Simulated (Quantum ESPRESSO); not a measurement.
# The valence band of TiS2 as photoemission sees it, part 17 of 22

Wanted: projected DOS of TiS2, weighted into photoemission and X-ray emission spectra, at several levels of theory.

Quantum ESPRESSO 7.5; DFT, PBE, plane waves, ultrasoft GBRV pseudopotentials, scalar-relativistic (the session's first sound run).

So far. Step 14 (Another Hubbard U: self-consistent run): The run ends at a pressure of 7.71 GPa, with forces up to 0.18 eV/Å. Step 17 (Another Hubbard U: bands): On this path the gap is indirect, 1.37 eV, with the valence top at Γ and the conduction bottom at L. The least direct gap is 1.74 eV.

The database entry behind the starting cell is an old determination (1949), so it need not match the best structure at ambient conditions.

### 18. Other settings: self-consistent run: diagonalization = "rmm-davidson"

This step: DFT, PBE, plane waves, ultrasoft GBRV pseudopotentials, scalar-relativistic; changed: diagonalization = "rmm-davidson" (Quantum ESPRESSO 7.5).

Some settings are changed to see whether the read-outs move.

The input, scf.in:

```
&control
  calculation = 'scf'
  prefix = 'pes'
  outdir = './tmp'
  pseudo_dir = './pp'
  tprnfor = .true.
  tstress = .true.
/
&system
  ibrav = 0
  nat = 3
  ntyp = 2
  ecutwfc = 40.0
  ecutrho = 200.0
  occupations = 'smearing'
  nbnd = 22
  smearing = 'fd'
  degauss = 0.00147
/
&electrons
  conv_thr = 1.8e-08
  mixing_beta = 0.5
  electron_maxstep = 120
  diagonalization = 'rmm-davidson'
/
ATOMIC_SPECIES
Ti 47.8670 ti_pbe_v1.4.uspp.F.UPF
S 32.0600 s_pbe_v1.4.uspp.F.UPF
CELL_PARAMETERS angstrom
 3.412000000 0.000000000 0.000000000
 -1.706000000 2.954878678 0.000000000
 0.000000000 0.000000000 5.695000000
ATOMIC_POSITIONS crystal
Ti 0.000000000 0.000000000 0.000000000
S 0.666666667 0.333333333 0.750000000
S 0.333333333 0.666666667 0.250000000
K_POINTS automatic
12 12 6 0 0 0
```

Launch:

```console
$ OMP_NUM_THREADS=1 mpirun -n 4 pw.x -nk 4 -in scf.in > scf.out
```

What it wrote:

```text
[banner, memory and clock lines left out]
Program PWSCF v.7.5 starts

          URL

     Message from routine setup:
     using ibrav=0 with symmetry is DISCOURAGED, use correct ibrav instead

     G-vector sticks info

     bravais-lattice index     =            0
     lattice parameter (alat)  =       6.4477  a.u.
     unit-cell volume          =     387.4708 (a.u.)^3
     number of atoms/cell      =            3
     number of atomic types    =            2
     number of electrons       =        24.00
     number of Kohn-Sham states=           22
     kinetic-energy cutoff     =      40.0000  Ry
     charge density cutoff     =     200.0000  Ry
     scf convergence threshold =      1.8E-08
     mixing beta               =       0.5000
     number of iterations used =            8  plain     mixing
     Exchange-correlation=  SLA  PW   PBX  PBC
                           (   1   4   3   4   0   0   0)

     celldm(1)=   6.447746  celldm(2)=   0.000000  celldm(3)=   0.000000
     celldm(4)=   0.000000  celldm(5)=   0.000000  celldm(6)=   0.000000

     crystal axes: (cart. coord. in units of alat)
               a(1) = (   1.000000   0.000000   0.000000 )
               a(2) = (  -0.500000   0.866025   0.000000 )
               a(3) = (   0.000000   0.000000   1.669109 )

     reciprocal axes: (cart. coord. in units 2 pi/alat)
               b(1) = (  1.000000  0.577350 -0.000000 )
               b(2) = (  0.000000  1.154701  0.000000 )
               b(3) = (  0.000000 -0.000000  0.599122 )

     PseudoPot. # 1 for Ti read from file:
     ./pp/ti_pbe_v1.4.uspp.F.UPF
     Pseudo is Ultrasoft + core correction, Zval = 12.0
     Generated by new atomic code, or converted to UPF format
     Using radial grid of  851 points,  6 beta functions with:
                l(1) =   0
                l(2) =   0
                l(3) =   1
                l(4) =   1
                l(5) =   2
                l(6) =   2
     Q(r) pseudized with  6 coefficients,  rinner =    1.000   1.000   1.000
                                                       1.000   1.000

     PseudoPot. # 2 for S  read from file:
     ./pp/s_pbe_v1.4.uspp.F.UPF
     Pseudo is Ultrasoft + core correction, Zval =  6.0
     Generated by new atomic code, or converted to UPF format
     Using radial grid of  907 points,  6 beta functions with:
                l(1) =   0
                l(2) =   0
                l(3) =   1
                l(4) =   1
                l(5) =   2
                l(6) =   2
     Q(r) pseudized with  8 coefficients,  rinner =    1.300   1.300   1.300
                                                       1.300   1.300

     atomic species   valence    mass     pseudopotential
     Ti               12.00    47.86700     Ti( 1.00)
     S                 6.00    32.06000     S ( 1.00)

     12 Sym. Ops., with inversion, found

   Cartesian axes

     site n.     atom                  positions (alat units)
         1        Ti     tau(   1) = (   0.0000000   0.0000000   0.0000000  )
         2        S      tau(   2) = (   0.5000000   0.2886751   1.2518318  )
         3        S      tau(   3) = (  -0.0000000   0.5773503   0.4172773  )

     number of k points=   100  Fermi-Dirac smearing, width (Ry)=  0.0015

     Number of k-points >= 100: set verbosity='high' to print them.

     Dense  grid:    18571 G-vectors     FFT dimensions: (  30,  30,  50)

     Smooth grid:    13225 G-vectors     FFT dimensions: (  25,  25,  45)

     Check: negative core charge=   -0.000003

     Initial potential from superposition of free atoms

     starting charge      22.9999, renormalised to      24.0000

     negative rho (up, down):  1.953E-03 0.000E+00
     Starting wfcs are   18 randomized atomic wfcs +    4 random wfcs

     per-process dynamical memory:    34.2 Mb

     Self-consistent Calculation

     iteration #  1     ecut=    40.00 Ry     beta= 0.50
     Davidson diagonalization with overlap
     ethr =  1.00E-02,  avg # of iterations =  5.2

     Threshold (ethr) on eigenvalues was too large:
     Diagonalizing with lowered threshold

     Davidson diagonalization with overlap
     ethr =  8.39E-04,  avg # of iterations =  1.6

     negative rho (up, down):  1.898E-03 0.000E+00

     total energy              =    -167.67247400 Ry
     estimated scf accuracy    <       0.21988273 Ry

     iteration #  2     ecut=    40.00 Ry     beta= 0.50
     Davidson diagonalization with overlap
     ethr =  9.16E-04,  avg # of iterations =  2.2

     negative rho (up, down):  1.791E-03 0.000E+00

     total energy              =    -167.72805234 Ry
     estimated scf accuracy    <       0.01837871 Ry

     iteration #  3     ecut=    40.00 Ry     beta= 0.50
     RMM-DIIS diagonalization
     ethr =  7.66E-05,  avg # of iterations =  2.8

     negative rho (up, down):  1.739E-03 0.000E+00

     total energy              =    -167.72844234 Ry
     estimated scf accuracy    <       0.01464708 Ry

     iteration #  4     ecut=    40.00 Ry     beta= 0.50
     RMM-DIIS diagonalization
     ethr =  6.10E-05,  avg # of iterations =  2.5

     negative rho (up, down):  1.651E-03 0.000E+00

     total energy              =    -167.73107566 Ry
     estimated scf accuracy    <       0.00620967 Ry

     iteration #  5     ecut=    40.00 Ry     beta= 0.50
     Davidson diagonalization with overlap
     ethr =  2.59E-05,  avg # of iterations =  5.5

     negative rho (up, down):  1.635E-03 0.000E+00

     total energy              =    -167.73154345 Ry
     estimated scf accuracy    <       0.00014377 Ry

     iteration #  6     ecut=    40.00 Ry     beta= 0.50
     RMM-DIIS diagonalization
     ethr =  5.99E-07,  avg # of iterations =  2.9

     negative rho (up, down):  1.631E-03 0.000E+00

     total energy              =    -167.73157473 Ry
     estimated scf accuracy    <       0.00001414 Ry

     iteration #  7     ecut=    40.00 Ry     beta= 0.50
     RMM-DIIS diagonalization
     ethr =  5.89E-08,  avg # of iterations =  3.0

     negative rho (up, down):  1.631E-03 0.000E+00

     total energy              =    -167.73157913 Ry
     estimated scf accuracy    <       0.00000044 Ry

     iteration #  8     ecut=    40.00 Ry     beta= 0.50
     RMM-DIIS diagonalization
     ethr =  1.83E-09,  avg # of iterations =  3.7

     negative rho (up, down):  1.631E-03 0.000E+00

     total energy              =    -167.73157970 Ry
     estimated scf accuracy    <       0.00000007 Ry

     iteration #  9     ecut=    40.00 Ry     beta= 0.50
     RMM-DIIS diagonalization
     ethr =  3.07E-10,  avg # of iterations =  3.0

     negative rho (up, down):  1.631E-03 0.000E+00

     End of self-consistent calculation

     Number of k-points >= 100: set verbosity='high' to print the bands.

     the Fermi energy is     7.8163 ev

!    total energy              =    -167.73157974 Ry
     estimated scf accuracy    <          1.6E-09 Ry
     smearing contrib. (-TS)   =      -0.00005138 Ry
     internal energy E=F+TS    =    -167.73152836 Ry

     The total energy is F=E-TS. E is the sum of the following terms:
     one-electron contribution =     -77.53061053 Ry
     hartree contribution      =      46.80301747 Ry
     xc contribution           =     -34.90686062 Ry
     ewald contribution        =    -102.09707467 Ry

     convergence has been achieved in   9 iterations

     negative rho (up, down):  1.631E-03 0.000E+00

     Forces acting on atoms (cartesian axes, Ry/au):

     atom    1 type  1   force =     0.00000000    0.00000000    0.00000000
     atom    2 type  2   force =    -0.00000000   -0.00000000    0.00561991
     atom    3 type  2   force =     0.00000000    0.00000000   -0.00561991

     Total force =     0.007948     Total SCF correction =     0.000092

     Computing stress (Cartesian axis) and pressure

     negative rho (up, down):  1.631E-03 0.000E+00
          total   stress  (Ry/bohr**3)                   (kbar)     P=        3.85
   0.00000404  -0.00000000   0.00000000            0.59       -0.00        0.00
   0.00000000   0.00000404   0.00000000            0.00        0.59        0.00
   0.00000000   0.00000000   0.00007051            0.00        0.00       10.37

     XML data file, charge density, pseudopotentials, collected wavefunctions

                                        0.00s GPU  (    1156 calls)
```

Wall time 10 s (4 MPI ranks of Intel Xeon Platinum 8488C (Sapphire Rapids), shared host); 41 s of CPU time.

Numbers from this step:

```
free energy  : -2282.1044 eV
Fermi energy : 7.816 eV
pressure     : 0.385 GPa
```

Against step 2 (now other solver), the free energy stays within 0.05 meV an atom and the pressure goes from 0.416 GPa to 0.385 GPa. The two runs end at the same energy.

(Continued in part 18 of 22.)

[Logs are printed without paths, hosts, clocks, repeated set-up lines and the standing remarks that a program may print on its own settings, such as how far it seeks lower states.]

[Hosts, paths, dates, database ids (printed as entryN), source tags and the programs' standing remarks are cut or masked in the printed files.]

[Maps of the electrostatic potential energy from the unnamed code leave out the sawtooth potential of an applied field or a dipole correction, so their vacuum need not be flat; work functions include it.]

[Peak lists hold at most the 14 tallest peaks of each spectrum; further lines can be left out.]
